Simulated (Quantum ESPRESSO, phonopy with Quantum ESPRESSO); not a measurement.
# Grüneisen parameters and expansion of ZrO2 (Fm-3m), part 7 of 8

Which modes of ZrO2 drive its thermal expansion?

Quantum ESPRESSO 7.5; DFT LDA, scalar-relativistic, plane waves, PseudoDojo norm-conserving pseudopotentials.

So far. Step 16 (Lattice dynamics at this volume, V/V0 0.985): The time given is that of the 2 pw.x runs on displaced cells behind this step.

The database entry behind the starting cell differs from later determinations by our own check (about 0.5 % short), so it need not match the best structure at ambient conditions.

## (17) Ground state at this cell, V/V0 1.03

A tight ground state at this cell gives the energy of this member; its pressure is the stress at this cutoff, which can carry an offset from the finite basis.

This step: DFT LDA, scalar-relativistic, plane waves, PseudoDojo norm-conserving pseudopotentials (Quantum ESPRESSO 7.5).

System of this step: ZrO2. Symmetry: Fm-3m, No. 225, cubic system. Conventional cell: a = 5.074 Å, b = 5.074 Å, c = 5.074 Å, α = 90.00°, β = 90.00°, γ = 90.00°. Zr has 8 O at 2.20 Å nearest. O has 4 Zr at 2.20 Å nearest. Farther neighbours and most contacts between anions are not listed.

scf.in

```
&CONTROL
  calculation = 'scf'
  prefix      = 'x'
  outdir      = './tmp'
  pseudo_dir  = './pseudo'
  tprnfor     = .true.
  tstress     = .true.
/
&SYSTEM
  ibrav       = 0
  nat         = 3
  ntyp        = 2
  ecutwfc     = 84.0
  occupations = 'fixed'
  nbnd        = 14
/
&ELECTRONS
  conv_thr         = 1.0d-12
  mixing_beta      = 0.7
  electron_maxstep = 100
/
ATOMIC_SPECIES
 Zr     91.2240  Zr.upf
 O      15.9990  O.upf
CELL_PARAMETERS angstrom
     0.000000000    2.536956657    2.536956657
     2.536956657    0.000000000    2.536956657
     2.536956657    2.536956657    0.000000000
ATOMIC_POSITIONS crystal
 Zr     0.000000000   0.000000000   0.000000000
 O      0.250000000   0.250000000   0.250000000
 O      0.750000000   0.750000000   0.750000000
K_POINTS automatic
 8 8 8 0 0 0
```

On the command line:

```sh
$ OMP_NUM_THREADS=1 mpirun -n 8 pw.x -nk 8 -in scf.in > scf.out
```

The log of the run:

```text
[banner, memory and clock lines left out]
Program PWSCF v.7.5

     Message from routine setup:
     using ibrav=0 with symmetry is DISCOURAGED, use correct ibrav instead

     G-vector sticks info

     bravais-lattice index     =            0
     lattice parameter (alat)  =       6.7800  a.u.
     unit-cell volume          =     220.3767 (a.u.)^3
     number of atoms/cell      =            3
     number of atomic types    =            2
     number of electrons       =        24.00
[...]
atom    3 type  2   force =     0.00000000   -0.00000000   -0.00000000

     Total force =     0.000000     Total SCF correction =     0.000000

     Computing stress (Cartesian axis) and pressure

          total   stress  (Ry/bohr**3)                   (kbar)     P=      -75.57
[...]
-0.00000000  -0.00051371   0.00000000           -0.00      -75.57        0.00
   0.00000000   0.00000000  -0.00051371            0.00        0.00      -75.57

     XML data file, charge density, pseudopotentials, collected wavefunctions
[key lines of the parts left out:]
!    total energy              =    -167.85879994 Ry
convergence has been achieved in  16 iterations
```

Wall time 5.7 s (8 MPI ranks of Arm Neoverse V1, shared host).

The run ends at a pressure of -7.56 GPa.

## (18) Born charges and dielectric tensor

In a polar crystal the Born charges and ε∞ give the long-range dipole term that a finite supercell misses. They are those of this k-mesh and were not tested on a denser one; where the gap is small they converge slowly, and the LO modes with them.

ph.in

```
phonons
&INPUTPH
  prefix = 'x'
  outdir = './tmp'
  fildyn = 'x.dyn'
  tr2_ph = 1.0d-18
  epsil  = .true.
/
0.000000000 0.000000000 0.000000000
```

scf.in is that of step 17.

On the command line:

```sh
$ OMP_NUM_THREADS=1 mpirun -n 8 ph.x -nk 8 -in ph.in > ph.out
```

The log of the run:

```text
[banner, memory and clock lines left out]
Program PHONON v.7.5

     ./tmp/x.save/

     IMPORTANT: XC functional enforced from input :
     Exchange-correlation= PW
                           (   1   4   0   0   0   0   0)
     Any further DFT definition will be discarded
     Please, verify this is what you really want

     G-vector sticks info

     Reading collected, re-writing distributed wavefunctions in ./tmp/

     Number and degeneracy of irreps per q-point
       N         xq(1)         xq(2)         xq(3)   N irreps
[...]
freq (    1) =       0.032398 [THz] =       1.080682 [cm-1]
     freq (    2) =       0.032398 [THz] =       1.080682 [cm-1]
     freq (    3) =       0.032398 [THz] =       1.080682 [cm-1]
[...]
freq (    8) =      16.699761 [THz] =     557.044074 [cm-1]
     freq (    9) =      16.699761 [THz] =     557.044074 [cm-1]
 **************************************************************************

     Mode symmetry, O_h (m-3m)  point group:

     freq (   1-   3) =          1.1  [cm-1]   --> T_1u G_15  G_4- I
     freq (   4-   6) =        231.2  [cm-1]   --> T_1u G_15  G_4- I
     freq (   7-   9) =        557.0  [cm-1]   --> T_2g G_25' G_5+ R
```

It took 98 s on 8 MPI ranks.

The Born charges sum to zero within 2.1e-4 e; the rest is removed before use. Acoustic frequencies in this log differ from zero by the error of the sum rule, which ph.x does not impose.

## (19) Forces on a displaced cell

One atom (for the harmonic constants) or a pair of atoms (for the cubic ones) is moved by a few hundredths of an ångström; the forces on all atoms give a column of force constants. The threshold is tight because the forces are small.

System of this step: ZrO2. Symmetry: Imm2, No. 44, orthorhombic system. The conventional cell has a = 7.176 Å, b = 10.148 Å, c = 7.176 Å, α = 90.00°, β = 90.00°, γ = 90.00°. Nearest to Zr lie 8 O at 2.18 to 2.21 Å. Zr has 8 O at 2.20 Å nearest. Nearest to Zr lie 8 O at 2.20 Å. O has 4 Zr at 2.18 to 2.20 Å nearest. Farther neighbours and most contacts between anions are not listed.

disp-00001.in

```
&CONTROL
  calculation = 'scf'
  prefix      = 'x'
  outdir      = './tmp'
  pseudo_dir  = './pseudo'
  tprnfor     = .true.
  disk_io     = 'none'
/
&SYSTEM
  ibrav       = 0
  nat         = 24
  ntyp        = 2
  ecutwfc     = 84.0
  occupations = 'fixed'
  nbnd        = 98
/
&ELECTRONS
  conv_thr         = 1.0d-11
  mixing_beta      = 0.7
  electron_maxstep = 100
/
ATOMIC_SPECIES
 Zr     91.2240  Zr.upf
 O      15.9990  O.upf
CELL_PARAMETERS angstrom
     0.000000000    5.073913314    5.073913314
     5.073913314    0.000000000    5.073913314
     5.073913314    5.073913314    0.000000000
ATOMIC_POSITIONS crystal
 Zr     0.002787225   0.000000000   0.000000000
 Zr     0.500000000   0.000000000   0.000000000
 Zr     0.000000000   0.500000000   0.000000000
 Zr     0.500000000   0.500000000   0.000000000
 Zr     0.000000000   0.000000000   0.500000000
 Zr     0.500000000   0.000000000   0.500000000
 Zr     0.000000000   0.500000000   0.500000000
 Zr     0.500000000   0.500000000   0.500000000
 O      0.125000000   0.125000000   0.125000000
 O      0.625000000   0.125000000   0.125000000
 O      0.125000000   0.625000000   0.125000000
 O      0.625000000   0.625000000   0.125000000
 O      0.125000000   0.125000000   0.625000000
 O      0.625000000   0.125000000   0.625000000
 O      0.125000000   0.625000000   0.625000000
 O      0.625000000   0.625000000   0.625000000
 O      0.375000000   0.375000000   0.375000000
 O      0.875000000   0.375000000   0.375000000
 O      0.375000000   0.875000000   0.375000000
 O      0.875000000   0.875000000   0.375000000
 O      0.375000000   0.375000000   0.875000000
 O      0.875000000   0.375000000   0.875000000
 O      0.375000000   0.875000000   0.875000000
 O      0.875000000   0.875000000   0.875000000
K_POINTS automatic
 3 3 3 0 0 0
```

On the command line:

```sh
$ OMP_NUM_THREADS=1 mpirun -n 4 pw.x -nk 4 -in disp-00001.in > disp-00001.out
```

The log of the run:

```text
[banner, memory and clock lines left out]
Program PWSCF v.7.5

     Message from routine setup:
     using ibrav=0 with symmetry is DISCOURAGED, use correct ibrav instead

     G-vector sticks info

     bravais-lattice index     =            0
     lattice parameter (alat)  =      13.5599  a.u.
     unit-cell volume          =    1763.0139 (a.u.)^3
     number of atoms/cell      =           24
     number of atomic types    =            2
     number of electrons       =       192.00
[...]
atom    1 type  1   force =     0.00000000   -0.00744044   -0.00744044
     atom    2 type  1   force =    -0.00000000    0.00485441    0.00485441
     atom    3 type  1   force =     0.00238254   -0.00242064    0.00247119
[...]
atom   23 type  2   force =     0.00051280    0.00035073    0.00035073
     atom   24 type  2   force =    -0.00066204    0.00017358    0.00017358

     Total force =     0.015482     Total SCF correction =     0.000004
     Message from routine punch:
     Nothing written, as per user request (disk_io='none')
[key lines of the parts left out:]
!    total energy              =   -1342.87018271 Ry
convergence has been achieved in  19 iterations
```

The job ended after 5.1 min (4 MPI ranks; 20 min of CPU time).

## (20) Phonons, V/V0 1.03

This step: DFT LDA, scalar-relativistic, plane waves, PseudoDojo norm-conserving pseudopotentials (phonopy with Quantum ESPRESSO 4.10.0 / 7.5).

Elapsed: 7.3 min, on 8 threads.

The lowest frequency on the path is -212 cm⁻¹, so the cell is unstable here and gives no valid free energy. The highest zone-centre mode (no LO–TO term) moved by -4.4 % for a volume change of +3.0 %.

The time given is that of the 2 pw.x runs on displaced cells behind this step.

## (21) Self-consistent run, V/V0 0.97

A tight ground state at this cell gives the energy of this member; its pressure is the stress at this cutoff, which can carry an offset from the finite basis.

This step: DFT LDA, scalar-relativistic, plane waves, PseudoDojo norm-conserving pseudopotentials (Quantum ESPRESSO 7.5).

System of this step: ZrO2. It takes space group Fm-3m (No. 225, cubic). Conventional cell: a = 4.973 Å, b = 4.973 Å, c = 4.973 Å, α = 90.00°, β = 90.00°, γ = 90.00°. Nearest to Zr lie 8 O at 2.15 Å. Nearest to O lie 4 Zr at 2.15 Å. Farther neighbours and most contacts between anions are not listed.

scf.in: that of step 18 with these lines changed.

```diff
@@ -25,5 +25,5 @@
 CELL_PARAMETERS angstrom
-     0.000000000    2.536956657    2.536956657
-     2.536956657    0.000000000    2.536956657
-     2.536956657    2.536956657    0.000000000
+     0.000000000    2.486706621    2.486706621
+     2.486706621    0.000000000    2.486706621
+     2.486706621    2.486706621    0.000000000
 ATOMIC_POSITIONS crystal
```

On the command line:

```sh
$ OMP_NUM_THREADS=1 mpirun -n 8 pw.x -nk 8 -in scf.in > scf.out
```

The log of the run:

```text
[banner, memory and clock lines left out]
Program PWSCF v.7.5

     Message from routine setup:
     using ibrav=0 with symmetry is DISCOURAGED, use correct ibrav instead

     G-vector sticks info

     bravais-lattice index     =            0
     lattice parameter (alat)  =       6.6457  a.u.
     unit-cell volume          =     207.5393 (a.u.)^3
     number of atoms/cell      =            3
     number of atomic types    =            2
     number of electrons       =        24.00
[...]
atom    3 type  2   force =     0.00000000    0.00000000    0.00000000

     Total force =     0.000000     Total SCF correction =     0.000000

     Computing stress (Cartesian axis) and pressure

          total   stress  (Ry/bohr**3)                   (kbar)     P=       87.88
[...]
-0.00000000   0.00059737  -0.00000000           -0.00       87.88       -0.00
  -0.00000000  -0.00000000   0.00059737           -0.00       -0.00       87.88

     XML data file, charge density, pseudopotentials, collected wavefunctions
[key lines of the parts left out:]
!    total energy              =    -167.85859104 Ry
convergence has been achieved in  17 iterations
```

Elapsed: 5.8 s, on 8 MPI ranks; 46 s of CPU time.

The run ends at a pressure of 8.79 GPa.

## (22) Zone-centre response

In a polar crystal the Born charges and ε∞ give the long-range dipole term that a finite supercell misses. They are those of this k-mesh and were not tested on a denser one; where the gap is small they converge slowly, and the LO modes with them.

ph.in is that of step 18.

scf.in is that of step 21.

On the command line:

```sh
$ OMP_NUM_THREADS=1 mpirun -n 8 ph.x -nk 8 -in ph.in > ph.out
```

The log of the run:

```text
[banner, memory and clock lines left out]
Program PHONON v.7.5

     ./tmp/x.save/

     IMPORTANT: XC functional enforced from input :
     Exchange-correlation= PW
                           (   1   4   0   0   0   0   0)
     Any further DFT definition will be discarded
     Please, verify this is what you really want

     G-vector sticks info

     Reading collected, re-writing distributed wavefunctions in ./tmp/

     Number and degeneracy of irreps per q-point
       N         xq(1)         xq(2)         xq(3)   N irreps
[...]
freq (    1) =      -0.006378 [THz] =      -0.212732 [cm-1]
     freq (    2) =      -0.006378 [THz] =      -0.212732 [cm-1]
     freq (    3) =      -0.006378 [THz] =      -0.212732 [cm-1]
[...]
freq (    8) =      18.294080 [THz] =     610.224821 [cm-1]
     freq (    9) =      18.294080 [THz] =     610.224821 [cm-1]
 **************************************************************************

     Mode symmetry, O_h (m-3m)  point group:

     freq (   1-   3) =         -0.2  [cm-1]   --> T_1u G_15  G_4- I
     freq (   4-   6) =        298.5  [cm-1]   --> T_1u G_15  G_4- I
     freq (   7-   9) =        610.2  [cm-1]   --> T_2g G_25' G_5+ R
```

Wall time 97 s (8 MPI ranks); 13 min of CPU time.

ε∞:

```
5.74 0.00 0.00
0.00 5.74 0.00
0.00 0.00 5.74
```

The Born charges sum to zero within 2.0e-4 e; the rest is removed before use. Acoustic frequencies in this log differ from zero by the error of the sum rule, which ph.x does not impose.

## (23) A displaced supercell

One atom (for the harmonic constants) or a pair of atoms (for the cubic ones) is moved by a few hundredths of an ångström; the forces on all atoms give a column of force constants. The threshold is tight because the forces are small.

System of this step: ZrO2. Symmetry: Imm2, No. 44, orthorhombic system. Conventional cell: a = 7.033 Å, b = 9.947 Å, c = 7.033 Å, α = 90.00°, β = 90.00°, γ = 90.00°. Nearest to Zr lie 8 O at 2.14 to 2.17 Å. Zr has 8 O at 2.15 Å nearest. Nearest to Zr lie 8 O at 2.15 Å. Nearest to O lie 4 Zr at 2.14 to 2.15 Å. Farther neighbours and most contacts between anions are not listed.

disp-00001.in: that of step 19 with these lines changed.

```diff
@@ -25,7 +25,7 @@
 CELL_PARAMETERS angstrom
-     0.000000000    5.073913314    5.073913314
-     5.073913314    0.000000000    5.073913314
-     5.073913314    5.073913314    0.000000000
+     0.000000000    4.973413242    4.973413242
+     4.973413242    0.000000000    4.973413242
+     4.973413242    4.973413242    0.000000000
 ATOMIC_POSITIONS crystal
- Zr     0.002787225   0.000000000   0.000000000
+ Zr     0.002843547   0.000000000   0.000000000
  Zr     0.500000000   0.000000000   0.000000000
```

On the command line:

```sh
$ OMP_NUM_THREADS=1 mpirun -n 4 pw.x -nk 4 -in disp-00001.in > disp-00001.out
```

The log of the run:

```text
[banner, memory and clock lines left out]
Program PWSCF v.7.5

     Message from routine setup:
     using ibrav=0 with symmetry is DISCOURAGED, use correct ibrav instead

     G-vector sticks info

     bravais-lattice index     =            0
     lattice parameter (alat)  =      13.2913  a.u.
     unit-cell volume          =    1660.3140 (a.u.)^3
     number of atoms/cell      =           24
     number of atomic types    =            2
     number of electrons       =       192.00
[...]
atom    1 type  1   force =     0.00000000   -0.00965128   -0.00965128
     atom    2 type  1   force =    -0.00000000    0.00527595    0.00527595
     atom    3 type  1   force =     0.00259513   -0.00258637    0.00268000
[...]
atom   23 type  2   force =    -0.00002897    0.00086099    0.00086099
     atom   24 type  2   force =    -0.00016602    0.00064643    0.00064643

     Total force =     0.018398     Total SCF correction =     0.000003
     Message from routine punch:
     Nothing written, as per user request (disk_io='none')
[key lines of the parts left out:]
!    total energy              =   -1342.86844900 Ry
convergence has been achieved in  18 iterations
```

The job ended after 4.7 min (4 MPI ranks).

## (24) Phonons, V/V0 0.97

This step: DFT LDA, scalar-relativistic, plane waves, PseudoDojo norm-conserving pseudopotentials (phonopy with Quantum ESPRESSO 4.10.0 / 7.5).

Wall time 7.2 min (8 threads).

The lowest frequency on the path is -162 cm⁻¹, so the cell is unstable here and gives no valid free energy. The highest zone-centre mode (no LO–TO term) moved by +4.7 % for a volume change of -3.0 %.

The time given is that of the 2 pw.x runs on displaced cells behind this step.

## (25) Self-consistent run, V/V0 1.05

A tight ground state at this cell gives the energy of this member; its pressure is the stress at this cutoff, which can carry an offset from the finite basis.

This step: DFT LDA, scalar-relativistic, plane waves, PseudoDojo norm-conserving pseudopotentials (Quantum ESPRESSO 7.5).

System of this step: ZrO2. It takes space group Fm-3m (No. 225, cubic). The conventional cell has a = 5.107 Å, b = 5.107 Å, c = 5.107 Å, α = 90.00°, β = 90.00°, γ = 90.00°. Nearest to Zr lie 8 O at 2.21 Å. Nearest to O lie 4 Zr at 2.21 Å. Farther neighbours and most contacts between anions are not listed.

scf.in: that of step 22 with these lines changed.

```diff
@@ -25,5 +25,5 @@
 CELL_PARAMETERS angstrom
-     0.000000000    2.486706621    2.486706621
-     2.486706621    0.000000000    2.486706621
-     2.486706621    2.486706621    0.000000000
+     0.000000000    2.553271939    2.553271939
+     2.553271939    0.000000000    2.553271939
+     2.553271939    2.553271939    0.000000000
 ATOMIC_POSITIONS crystal
```

On the command line:

```sh
$ OMP_NUM_THREADS=1 mpirun -n 8 pw.x -nk 8 -in scf.in > scf.out
```

The log of the run:

```text
[banner, memory and clock lines left out]
Program PWSCF v.7.5

     Message from routine setup:
     using ibrav=0 with symmetry is DISCOURAGED, use correct ibrav instead

     G-vector sticks info

     bravais-lattice index     =            0
     lattice parameter (alat)  =       6.8236  a.u.
     unit-cell volume          =     224.6559 (a.u.)^3
     number of atoms/cell      =            3
     number of atomic types    =            2
     number of electrons       =        24.00
[...]
atom    3 type  2   force =    -0.00000000    0.00000000    0.00000000

     Total force =     0.000000     Total SCF correction =     0.000000

     Computing stress (Cartesian axis) and pressure

          total   stress  (Ry/bohr**3)                   (kbar)     P=     -119.66
[...]
-0.00000000  -0.00081346  -0.00000000           -0.00     -119.66       -0.00
   0.00000000  -0.00000000  -0.00081346            0.00       -0.00     -119.66

     XML data file, charge density, pseudopotentials, collected wavefunctions
[key lines of the parts left out:]
!    total energy              =    -167.85596332 Ry
convergence has been achieved in  16 iterations
```

Elapsed: 5.7 s, on 8 MPI ranks; 45 s of CPU time.

The run ends at a pressure of -11.97 GPa.

## (26) Born charges and dielectric tensor

In a polar crystal the Born charges and ε∞ give the long-range dipole term that a finite supercell misses. They are those of this k-mesh and were not tested on a denser one; where the gap is small they converge slowly, and the LO modes with them.

ph.in is that of step 22.

scf.in is that of step 25.

On the command line:

```sh
$ OMP_NUM_THREADS=1 mpirun -n 8 ph.x -nk 8 -in ph.in > ph.out
```

The log of the run:

```text
[banner, memory and clock lines left out]
Program PHONON v.7.5

     ./tmp/x.save/

     IMPORTANT: XC functional enforced from input :
     Exchange-correlation= PW
                           (   1   4   0   0   0   0   0)
     Any further DFT definition will be discarded
     Please, verify this is what you really want

     G-vector sticks info

     Reading collected, re-writing distributed wavefunctions in ./tmp/

     Number and degeneracy of irreps per q-point
       N         xq(1)         xq(2)         xq(3)   N irreps
[...]
freq (    1) =       0.043753 [THz] =       1.459449 [cm-1]
     freq (    2) =       0.043753 [THz] =       1.459449 [cm-1]
     freq (    3) =       0.043753 [THz] =       1.459449 [cm-1]
[...]
freq (    8) =      16.207492 [THz] =     540.623745 [cm-1]
     freq (    9) =      16.207492 [THz] =     540.623745 [cm-1]
 **************************************************************************

     Mode symmetry, O_h (m-3m)  point group:

     freq (   1-   3) =          1.5  [cm-1]   --> T_1u G_15  G_4- I
     freq (   4-   6) =        208.0  [cm-1]   --> T_1u G_15  G_4- I
     freq (   7-   9) =        540.6  [cm-1]   --> T_2g G_25' G_5+ R
```

Run time: 100 s. Hardware: 8 MPI ranks; 13 min of CPU time.

ε∞:

```
5.83 0.00 0.00
0.00 5.83 0.00
0.00 0.00 5.83
```

The Born charges sum to zero within 2.1e-4 e; the rest is removed before use. Acoustic frequencies in this log differ from zero by the error of the sum rule, which ph.x does not impose.

[end of part 7 of 8]

[Logs are printed without paths, hosts, clocks, repeated set-up lines and the standing remarks that a program may print on its own settings, such as how far it seeks lower states.]

[Hosts, paths, dates, database ids (printed as entryN), source tags and the programs' standing remarks are cut or masked in the printed files.]

[A step with changed settings may run another functional than the one named; its input shows which.]

[Of the runs on displaced cells, only some may be shown.]
